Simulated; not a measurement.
# GeSe (Pnma): the G0W0 gap against the k mesh

Aim: the G0W0 gap of GeSe (Pnma) on a series of meshes, at fixed bands and cutoff.

Program: an electronic-structure code. Level of theory: G0W0 on PBE, plane waves, PAW. Results are calculated unless marked as measured.

The database entry behind the starting cell differs from later determinations by our own check (about 0.3 % short), so it need not match the best structure at ambient conditions.

### 1. Set-up

It takes space group Pnma (No. 62, orthorhombic). The conventional cell has a = 10.790 Å, b = 3.820 Å, c = 4.380 Å, α = 90.00°, β = 90.00°, γ = 90.00°. Nearest to Ge lie 3 Se at 2.54 to 2.58 Å. Nearest to Se lie 3 Ge at 2.54 to 2.58 Å. Farther neighbours and most contacts between anions are not listed.

As a file:

```cif
data_structure
_symmetry_space_group_name_H-M 'P 1'
_symmetry_Int_Tables_number 1
_cell_length_a 10.7900
_cell_length_b 3.8200
_cell_length_c 4.3800
_cell_angle_alpha 90.000
_cell_angle_beta 90.000
_cell_angle_gamma 90.000
_cell_volume 180.53
loop_
_atom_site_label
_atom_site_type_symbol
_atom_site_fract_x
_atom_site_fract_y
_atom_site_fract_z
_atom_site_occupancy
Ge1 Ge 0.12100 0.75000 0.89400 1
Ge2 Ge 0.62100 0.75000 0.60600 1
Ge3 Ge 0.37900 0.25000 0.39400 1
Ge4 Ge 0.87900 0.25000 0.10600 1
Se5 Se 0.85200 0.75000 0.49700 1
Se6 Se 0.35200 0.75000 0.00300 1
Se7 Se 0.64800 0.25000 0.99700 1
Se8 Se 0.14800 0.25000 0.50300 1
```

The cell and positions come from the Crystallography Open Database and are kept as given unless a step says otherwise. The default PAW set here is soft_2. Its files were made with PBE.

### 2. The 2×2×2 mesh

G0W0 replaces the xc potential by the self-energy, built once from these orbitals. Only a window of levels is corrected, while the sums run over the empty bands that the input names.

Input file input.yaml:

```yaml
crystal:
  lattice:
    - [10.79, 0.0, 0.0]
    - [0.0, 3.82, 0.0]
    - [0.0, 0.0, 4.38]
  atoms:
    - { symbol: Ge, position: [0.121, 0.75, 0.894] }
    - { symbol: Ge, position: [0.621, 0.75, 0.606] }
    - { symbol: Ge, position: [0.379, 0.25, 0.394] }
    - { symbol: Ge, position: [0.879, 0.25, 0.106] }
    - { symbol: Se, position: [0.852, 0.75, 0.497] }
    - { symbol: Se, position: [0.352, 0.75, 0.003] }
    - { symbol: Se, position: [0.648, 0.25, 0.997] }
    - { symbol: Se, position: [0.148, 0.25, 0.503] }
kpoints:
  mp_grid: { grid: [2, 2, 2] }
hamiltonian:
  xc: pbe
scf:
  occupations: { method: fixed }
gw:
  n_empty_bands: 409
  ecut_chi: 100
  qp_bands: [v2, c2]
  qp_kpoints: band_edges
  screening: { model: contour_deformation }
```

The run is started by

```sh
dft run input.yaml --threads 3 --pin off --max-ram 64512MiB --backend cuda --events-out ev --progress --plain --runs-dir out --devices 1 --max-vram 24GiB  # rebuilt from the run's record
```

Numbers of over 12 decimals in the logs are rounded to 6 here.

The log of the run:

```text
GPUs: using 1 of 1 available (devices: 1).
Engine: dft, x86_64-unknown-linux-gnu
Pseudopotentials: kind: paw
Pseudopotential: Ge, paw, valence charge 14, recommended cutoff 420 eV (normal), Ge.paw
Pseudopotential: Se, paw, valence charge 16, recommended cutoff 420 eV (normal), Se.paw
Functional definition: PBE
  parameter kappa = 0.804
  parameter beta = 0.066725
  exchange = pbe_x(kappa = kappa, mu = beta*pi^2/3)
  correlation = pbe_c(beta = beta)
device memory: the entry about to start is reckoned to put 3.2 GiB on a device that reports 56.4 GiB free (of which the cap on the GPU budget leaves the run 24.0 GiB)
GPU FFT provider: cuFFT
GPU libraries: cuBLAS 13.8.1, cuFFT 12.4.0, cuSOLVER 12.3.2
Crystal: 8 atoms, lattice volume = 180.534 Å³
Basis set: ecut = 420 eV, 3547 PW (Γ)
Bands: 72, of which v1, the nominal top of the filled ones, is band 60 counted from 1 (59 counted from 0)
Symmetry: 8 space group operations
Space group: Pnma (ITA 62), of the structure as read, at distance tolerance 5.7e-5 Å
k-points: 8
Non-local potential: Ge, projectors of the file, l = 0: 2, l = 1: 2, l = 2: 3, l = 3: 1
Non-local potential: Se, projectors of the file, l = 0: 2, l = 1: 2, l = 2: 3, l = 3: 1
PAW form: soft (Blöchl's): semilocal exchange-correlation on the pseudo side does not see the compensation charge
PAW one-centre angular grid: Ge, 590 points (default); XC on 64 Gauss nodes
PAW one-centre angular grid: Se, 590 points (default); XC on 64 Gauss nodes
Initial density: superposition of atomic densities (neutral atoms: chi_scale 0, normalization atom), corrected by the library's trained network
Initial wavefunctions: pseudopotential atomic-orbital guess
GPU buffer pool allocated for 60750 grid points (all kernels)
GPU transforms: local potential and band sums: pruned to the plane-wave sphere, on 75×25×30
Functional: x = pbe(κ = 0.804, μ = 0.219515), c = pbe(β = 0.066725)
SCF iter   1: F=—  HF=-39056.871257 eV  |F-HF|=—  |Δ(HF+E_count)|=         —  Δρ=4.38e-3  dr2=8.11e-2  ethr=1.77e-3  ⟨swp⟩=4.6  Hψ=1742  notcnv=0  defer=72
preconditioner: auto → Resta (q_TF=auto, 2.549 Å⁻¹)  ε∞=2.8  [insulator: Δε(μ)=0.725 eV  Ē_g=18.651 eV  n_scr=56 (ndim 8)  ℏωp=24.7 eV  f_vac=0.000  ε∞_Penn≈2.8]
SCF iter   2: F=—  HF=-39056.849056 eV  |F-HF|=—  |Δ(HF+E_count)|=   2.22e-2  Δρ=1.85e-3  dr2=1.02e-2  ethr=6.76e-5  ⟨swp⟩=2.0  Hψ=756  notcnv=0  defer=76
SCF iter   3: F=—  HF=-39056.847233 eV  |F-HF|=—  |Δ(HF+E_count)|=   1.82e-3  Δρ=7.26e-4  dr2=1.24e-3  ethr=8.50e-6  ⟨swp⟩=2.0  Hψ=1033  notcnv=0  defer=76
SCF iter   4: F=—  HF=-39056.847165 eV  |F-HF|=—  |Δ(HF+E_count)|=   6.79e-5  Δρ=2.91e-4  dr2=1.84e-4  ethr=1.03e-6  ⟨swp⟩=2.0  Hψ=1033  notcnv=0  defer=76
SCF iter   5: F=—  HF=-39056.847211 eV  |F-HF|=—  |Δ(HF+E_count)|=   4.58e-5  Δρ=6.58e-5  dr2=6.53e-6  ethr=1.53e-7  ⟨swp⟩=2.0  Hψ=669  notcnv=0  defer=43
SCF iter   6: F=—  HF=-39056.847217 eV  |F-HF|=—  |Δ(HF+E_count)|=   6.25e-6  Δρ=2.65e-5  dr2=9.12e-7  ethr=5.44e-9  ⟨swp⟩=2.0  Hψ=1013  notcnv=0  defer=43
SCF iter   7: F=—  HF=-39056.847217 eV  |F-HF|=—  |Δ(HF+E_count)|=   1.61e-7  Δρ=9.34e-6  dr2=1.02e-7  ethr=7.60e-10  ⟨swp⟩=2.0  Hψ=853  notcnv=0  defer=43
SCF iter   8: F=-39056.847217 eV  HF=-39056.847217 eV  |F-HF|=7.73e-9  |Δ(HF+E_count)|=   1.30e-7  Δρ=1.77e-6  dr2=4.63e-9  ethr=8.33e-11  ⟨swp⟩=7.9  Hψ=1815  notcnv=0
SCF 1 converged in 8 iterations: F = -39056.847217 eV  dr2 = 4.63e-9
[...]
device memory: the entry about to start is reckoned to put 4.1 GiB on a device that reports 56.3 GiB free (of which the cap on the GPU budget leaves the run 24.0 GiB)
NSCF: frozen V_eff on 8 k-points
[...]
device memory: the entry about to start is reckoned to put 5.0 GiB on a device that reports 56.4 GiB free (of which the cap on the GPU budget leaves the run 24.0 GiB)
NSCF: frozen V_eff on 8 k-points
G₀W₀ screening: q 1/8
[... further progress lines ...]
SCF converged after 8 iterations
Free energy (F): -39056.847217 eV
Harris-Foulkes:  -39056.847217 eV  (|F-HF|=7.73e-9)
Internal energy: -39056.847217 eV  (E = F + TS)
E sigma→0 (E₀):  -39056.847217 eV
Fermi energy:    8.824392 eV
--- Per-component energies (eV) ---
  E_band       = -2044.724840
  E_kinetic    = 916.164724
  E_local      = -18639.113677  (includes V_loc(G=0)·N_el)
  E_nonlocal   = -725.297564
  E_hartree    = 8697.594059
  E_xc         = -719.778875
  E_vxc        = -651.126271  (∫ρ·V_xc dr)
  E_paw        = -15705.504384  (= ΣΔE_a)
  E_vpaw       = -340.537196  (= ΣTr[D̂ρ^β])
  E_aug_tail   = -0.001200  (compensation charges beyond the density's cutoff)
  E_ewald      = -12880.910302
  E_smearing   = -0.000000  (= −TS)
  E_closure    = 0.000000  (closes the sum)
  Σ components = -39056.847217   (vs F -39056.847217, Δ=0.00e0)
--- Band table (eV; the first three rows and the last of 8) ---
  k-point 0: bands = [... 56 lower, 7.6144, 7.7822, 8.0893, 8.8244, 9.5230, 11.5823, 11.6860, 11.6957, ... 8 higher]
  k-point 1: bands = [... 56 lower, 7.9114, 7.9114, 8.5263, 8.5263, 10.2445, 10.2445, 10.9681, 10.9681, ... 8 higher]
  k-point 2: bands = [... 56 lower, 7.4129, 7.4129, 7.6883, 7.6883, 10.0275, 10.0275, 10.1231, 10.1231, ... 8 higher]
  k-point 7: bands = [... 56 lower, 7.4085, 7.4085, 7.4085, 7.4085, 11.4593, 11.4593, 11.4593, 11.4593, ... 8 higher]
--- G₀W₀: contour deformation, 7 samples at zero and on the imaginary axis and 1 off it, 8 q-points, 409 empty bands' worth ---
  eigenvalues of the whole cell's RPA ε∞ on this k-mesh (on a slab, of 1 + 4πα/V) = 15.8694, 16.9989, 21.3274; static W/v taken at q = 0 is 0.069157
  bands read: the sum over 469 bands ends inside a degenerate multiplet in 7 slots, whose members it reads at an even weight; the widest, k=6: bands 469 to 472 (counted from 1) at 1/4 each
  gw.qp_kpoints: band_edges: 8 of 8 stored k-points solved, in 1 pass; an edge of the gap read off the rows below is read off those points alone
    ik  band        ε_KS         Σx   Σc(E_QP)       V_xc       Z   E_QP_lin       E_QP  E_QP is
     0    59      8.0893   -16.3574     1.6270   -14.3510  0.7437     7.7067     7.7098  root
     0    60      8.8244   -16.3861     1.0255   -15.0537  0.7572     8.5163     8.5175  root
     0    61      9.5230    -9.0213    -3.0713   -12.1001  0.7841     9.5305     9.5305  root
     0    62     11.5823    -7.7427    -4.2243   -11.9286  0.7511    11.5439    11.5438  root
     1    59      8.5263   -15.9920     0.9445   -14.7625  0.7526     8.2402     8.2414  root
     1    60      8.5263   -15.9920     0.9445   -14.7625  0.7526     8.2402     8.2414  root
     1    61     10.2445    -9.5609    -3.6331   -13.2748  0.7608    10.3254    10.3253  root
     1    62     10.2445    -9.5609    -3.6331   -13.2748  0.7608    10.3254    10.3253  root
     2    59      7.6883   -16.0601     1.2613   -14.4373  0.7526     7.3244     7.3268  root
     2    60      7.6883   -16.0601     1.2613   -14.4373  0.7526     7.3244     7.3268  root
     2    61     10.0275    -8.2809    -3.5927   -11.8632  0.7704    10.0172    10.0172  root
     2    62     10.0275    -8.2809    -3.5927   -11.8632  0.7704    10.0172    10.0172  root
     3    59      7.3470   -15.9195     1.6021   -13.9050  0.7438     6.9310     6.9347  root
     3    60      7.3470   -15.9195     1.6021   -13.9050  0.7438     6.9310     6.9347  root
[...]
6    62     10.3804    -9.1735    -3.7524   -12.9857  0.7635    10.4402    10.4401  root
     7    59      7.4085   -16.2098     1.5584   -14.2454  0.7462     6.9991     7.0024  root
     7    60      7.4085   -16.2098     1.5584   -14.2454  0.7462     6.9991     7.0024  root
     7    61     11.4593    -8.4138    -3.7850   -12.2439  0.7716    11.5045    11.5044  root
     7    62     11.4593    -8.4138    -3.7850   -12.2439  0.7716    11.5045    11.5044  root
```

Elapsed: 14 s, on 1 × NVIDIA H100 80GB HBM3 (shared by 3 runs) with 3 threads of AMD EPYC 7R13 (Zen 3), shared host; peak memory 1.7 GiB; 24 s of CPU time.

The column dr2 measures how far the density is from self-consistency, as an energy; F and HF (Harris–Foulkes) agree once it is small.

Numbers from this step:

```
bands summed                                 : 469
RPA ε∞ on this mesh (eigenvalues)            : 15.87, 17.00, 21.33
plane waves in the screening matrix          : 397
q-points in the mesh                         : 8
G0W0 gap on the mesh                         : 1.013 eV
k of the valence top                         : 0, 0, 0
k of the conduction bottom                   : 0, 0, 0
starting gap on the mesh                     : 0.6986 eV
Z at the valence top                         : 0.7572
Z at the conduction bottom                   : 0.7841
least direct G0W0 gap on the computed points : 1.013 eV
```

The gap on the mesh goes from 0.70 eV to 1.01 eV, a correction of +0.31 eV. Between the two edge states, bare exchange in place of the xc potential would open the gap by 4.41 eV, and correlation takes back 4.10 eV.

### 3. The 2×4×2 mesh

A second mesh at equal bands and cutoff isolates the sampling error.

Changes to input.yaml since step 2:

```diff
@@ -15,3 +15,3 @@
 kpoints:
-  mp_grid: { grid: [2, 2, 2] }
+  mp_grid: { grid: [2, 4, 2] }
 hamiltonian:
```

The log of the run:

```text
GPUs: using 1 of 1 available (devices: 1).
[...]
GPU FFT provider: cuFFT
GPU libraries: cuBLAS 13.8.1, cuFFT 12.4.0, cuSOLVER 12.3.2
Crystal: 8 atoms, lattice volume = 180.534 Å³
Basis set: ecut = 420 eV, 3547 PW (Γ)
Bands: 72, of which v1, the nominal top of the filled ones, is band 60 counted from 1 (59 counted from 0)
[... 1 set-up line as in the run before ...]
[...]
k-points: 12 of 16
[...]
GPU buffer pool allocated for 60750 grid points (all kernels)
[...]
SCF iter   1: F=—  HF=-39057.955688 eV  |F-HF|=—  |Δ(HF+E_count)|=         —  Δρ=1.40e-3  dr2=5.11e-3  ethr=1.77e-3  ⟨swp⟩=4.7  Hψ=2608  notcnv=0  defer=112
[...]
SCF iter   7: F=-39057.954269 eV  HF=-39057.954269 eV  |F-HF|=5.47e-9  |Δ(HF+E_count)|=   1.07e-7  Δρ=3.13e-6  dr2=1.25e-8  ethr=8.33e-11  ⟨swp⟩=8.6  Hψ=2953  notcnv=0
SCF 1 converged in 7 iterations: F = -39057.954269 eV  dr2 = 1.25e-8
[...]
0    59      8.0579   -16.4157     1.6580   -14.3702  0.7405     7.6668     7.6703  root
     0    60      8.7903   -16.4883     1.0898   -15.0849  0.7540     8.4752     8.4767  root
     0    61      9.5254    -8.7489    -3.3278   -12.1041  0.7737     9.5528     9.5528  root
     0    62     11.5429    -7.9205    -4.0071   -11.9216  0.7590    11.5370    11.5370  root
     1    59      8.4936   -15.7614     0.7129   -14.7835  0.7566     8.2277     8.2287  root
     1    60      8.4936   -15.7614     0.7129   -14.7835  0.7566     8.2277     8.2287  root
     1    61     10.2317    -9.8230    -3.4157   -13.3201  0.7673    10.3132    10.3131  root
     1    62     10.2317    -9.8230    -3.4157   -13.3201  0.7673    10.3132    10.3131  root
[...]
11    59      7.3811   -16.3984     1.7276   -14.2613  0.7385     6.9676     6.9716  root
    11    60      7.3811   -16.3984     1.7276   -14.2613  0.7385     6.9676     6.9716  root
    11    61     11.4445    -8.2738    -3.9021   -12.2389  0.7640    11.5075    11.5074  root
    11    62     11.4445    -8.2738    -3.9021   -12.2389  0.7640    11.5075    11.5074  root
[key lines of the parts left out:]
SCF converged after 7 iterations
Free energy (F): -39057.954269 eV
Fermi energy:    8.790296 eV
```

The job ended after 30 s (1 × NVIDIA H100 80GB HBM3 (shared by 3 runs) with 3 threads; peak memory 1.9 GiB; 50 s of CPU time).

This step gave:

* bands summed: 469
* RPA ε∞ on this mesh (eigenvalues): 12.91, 14.05, 21.16
* plane waves in the screening matrix: 397
* q-points in the mesh: 16
* G0W0 gap on the mesh: 1.076 eV
* k of the valence top: 0, 0, 0
* k of the conduction bottom: 0, 0, 0
* starting gap on the mesh: 0.7351 eV
* Z at the valence top: 0.7540
* Z at the conduction bottom: 0.7737
* least direct G0W0 gap on the computed points: 1.076 eV

Against the run with 2×2×2 mesh, 409 empty bands, screening to 100 eV, the gap moves by +0.06 eV, while the start moved by +0.04 eV.

### 4. The 2×4×4 mesh

Changes to input.yaml since step 3:

```diff
@@ -15,3 +15,3 @@
 kpoints:
-  mp_grid: { grid: [2, 4, 2] }
+  mp_grid: { grid: [2, 4, 4] }
 hamiltonian:
```

The log of the run:

```text
GPUs: using 1 of 1 available (devices: 1).
[...]
GPU FFT provider: cuFFT
GPU libraries: cuBLAS 13.8.1, cuFFT 12.4.0, cuSOLVER 12.3.2
Crystal: 8 atoms, lattice volume = 180.534 Å³
Basis set: ecut = 420 eV, 3547 PW (Γ)
Bands: 72, of which v1, the nominal top of the filled ones, is band 60 counted from 1 (59 counted from 0)
[... 1 set-up line as in the run before ...]
[...]
k-points: 18 of 32
[...]
1    62     10.4118    -9.4416    -3.6044   -13.1510  0.7701    10.5169    10.5167  root
[...]
15    59      7.2763   -15.5597     1.4165   -13.7629  0.7418     6.8925     6.8960  root
    15    60      7.2763   -15.5597     1.4165   -13.7629  0.7418     6.8925     6.8960  root
    15    61     10.3731    -9.3487    -3.5731   -12.9991  0.7679    10.4506    10.4504  root
    15    62     10.3731    -9.3487    -3.5731   -12.9991  0.7679    10.4506    10.4504  root
[key lines of the parts left out:]
SCF converged after 6 iterations
Free energy (F): -39057.959961 eV
Fermi energy:    8.793721 eV
```

Run time: 20 s. Hardware: 1 × NVIDIA H100 80GB HBM3 (shared by 3 runs) with 3 threads; peak memory 2.2 GiB; 34 s of CPU time.

Numbers from this step:

| Item | Value |
| --- | --- |
| bands summed | 469 |
| RPA ε∞ on this mesh (eigenvalues) | 13.16, 14.10, 21.60 |
| plane waves in the screening matrix | 397 |
| G0W0 gap on the mesh | 1.075 eV |
| k of the valence top | 0, 0, 0 |
| k of the conduction bottom | 0, 0, 0 |
| starting gap on the mesh | 0.7349 eV |
| least direct G0W0 gap on the computed points | 1.075 eV |

Against the run with 2×4×2 mesh, 409 empty bands, screening to 100 eV, the gap moves by −0.001 eV.

### 5. The 2×6×6 mesh

Changes to input.yaml since step 4:

```diff
@@ -15,3 +15,3 @@
 kpoints:
-  mp_grid: { grid: [2, 4, 4] }
+  mp_grid: { grid: [2, 6, 6] }
 hamiltonian:
```

The log of the run:

```text
GPUs: using 1 of 1 available (devices: 1).
[...]
GPU FFT provider: cuFFT
GPU libraries: cuBLAS 13.8.1, cuFFT 12.4.0, cuSOLVER 12.3.2
Crystal: 8 atoms, lattice volume = 180.534 Å³
Basis set: ecut = 420 eV, 3547 PW (Γ)
Bands: 72, of which v1, the nominal top of the filled ones, is band 60 counted from 1 (59 counted from 0)
[... 1 set-up line as in the run before ...]
[...]
k-points: 32 of 72
[...]
1    62     10.9821    -9.5019    -3.7804   -13.4101  0.7648    11.1102    11.1100  root
[...]
31    59      7.3891   -16.4678     1.8025   -14.2615  0.7371     6.9813     6.9854  root
    31    60      7.3891   -16.4678     1.8025   -14.2615  0.7371     6.9813     6.9854  root
    31    61     11.4494    -8.2149    -3.9603   -12.2366  0.7639    11.5108    11.5107  root
    31    62     11.4494    -8.2149    -3.9603   -12.2366  0.7639    11.5108    11.5107  root
[key lines of the parts left out:]
SCF converged after 7 iterations
Free energy (F): -39057.912405 eV
Fermi energy:    8.894315 eV
```

It took 1.9 min on 1 × NVIDIA H100 80GB HBM3 (shared by 3 runs) with 3 threads; peak memory 3 GiB; 2.9 min of CPU time.

Numbers from this step:

| Property | Result |
| --- | --- |
| bands summed | 469 |
| RPA ε∞ on this mesh (eigenvalues) | 16.33, 16.81, 21.65 |
| plane waves in the screening matrix | 397 |
| G0W0 gap on the mesh | 0.9384 eV |
| k of the valence top | 0, 0, 0.3333 |
| k of the conduction bottom | 0, 0, 0 |
| starting gap on the mesh | 0.6362 eV |
| least direct G0W0 gap on the computed points | 1.068 eV |

Against the run with 2×4×4 mesh, 409 empty bands, screening to 100 eV, the gap moves by −0.14 eV, while the start moved by −0.10 eV. A band edge is found at another k point on this mesh.

### 6. The meshes together

Times are wall times on 1 × NVIDIA H100 80GB HBM3 (shared by 3 runs) with 3 threads of AMD EPYC 7R13 (Zen 3), shared host, good to a factor of about two.

```
 mesh  points  irreducible  start (eV)  G0W0 (eV)  shift (eV)  RPA ε∞ (mean)     time
2×2×2       8            8       0.699      1.013      +0.314          18.07     14 s
2×4×2      16           12       0.735      1.076      +0.341          16.04     30 s
2×4×4      32           18       0.735      1.075      +0.340          16.28     20 s
2×6×6      72           32       0.636      0.938      +0.302          18.27  1.9 min
```

### 7. What came out

```
2×2×2    : 1.013 eV (shift +0.314)
2×4×2    : 1.076 eV (shift +0.341)
2×4×4    : 1.075 eV (shift +0.340)
2×6×6    : 0.938 eV (shift +0.302)
settings : PBE start, 409 empty bands, 100 eV
```

In words: The shift is +0.31 eV on 2×2×2 and +0.30 eV on 2×6×6. On 2×6×6 the edges lie at (0.000, 0.000, 0.333) and Γ, on 2×4×4 at Γ and Γ, so these two shifts belong to different pairs of states. The RPA ε∞ (mean) ranges from 16.04 to 18.27 and ends at 18.27. The starting gap changes too, by 0.10 eV, since the meshes hold different points and converge the density differently. From 8 to 72 points the time grows 8.3-fold. Bands and cutoff are modest here, so the values stand off the basis limit. The 2×6×6 mesh is coarse for this cell (its supercell is 22 Å along the shortest edge). The RPA ε∞ on it, from the PBE start, is 16.33, 16.81 and 21.65; such meshes misread the long-range screening, most where the gap is narrow. The many-body steps are scalar-relativistic: spin-orbit coupling is not in them.

[Paths, hosts, dates, memory and timing lines, banners, echoed tables and standing remarks are left out of the program output.]

[Logs are printed without paths, hosts, clocks, repeated set-up lines and the standing remarks that a program may print on its own settings, such as how far it seeks lower states.]

[Runs of the session that timed out or met a known fault of the program may be left out.]

[Cells called generated may have been cut or substituted from an entry of the Crystallography Open Database or the Materials Project.]

[Hosts, paths, dates, database ids (printed as entryN), source tags and the programs' standing remarks are cut or masked in the printed files.]
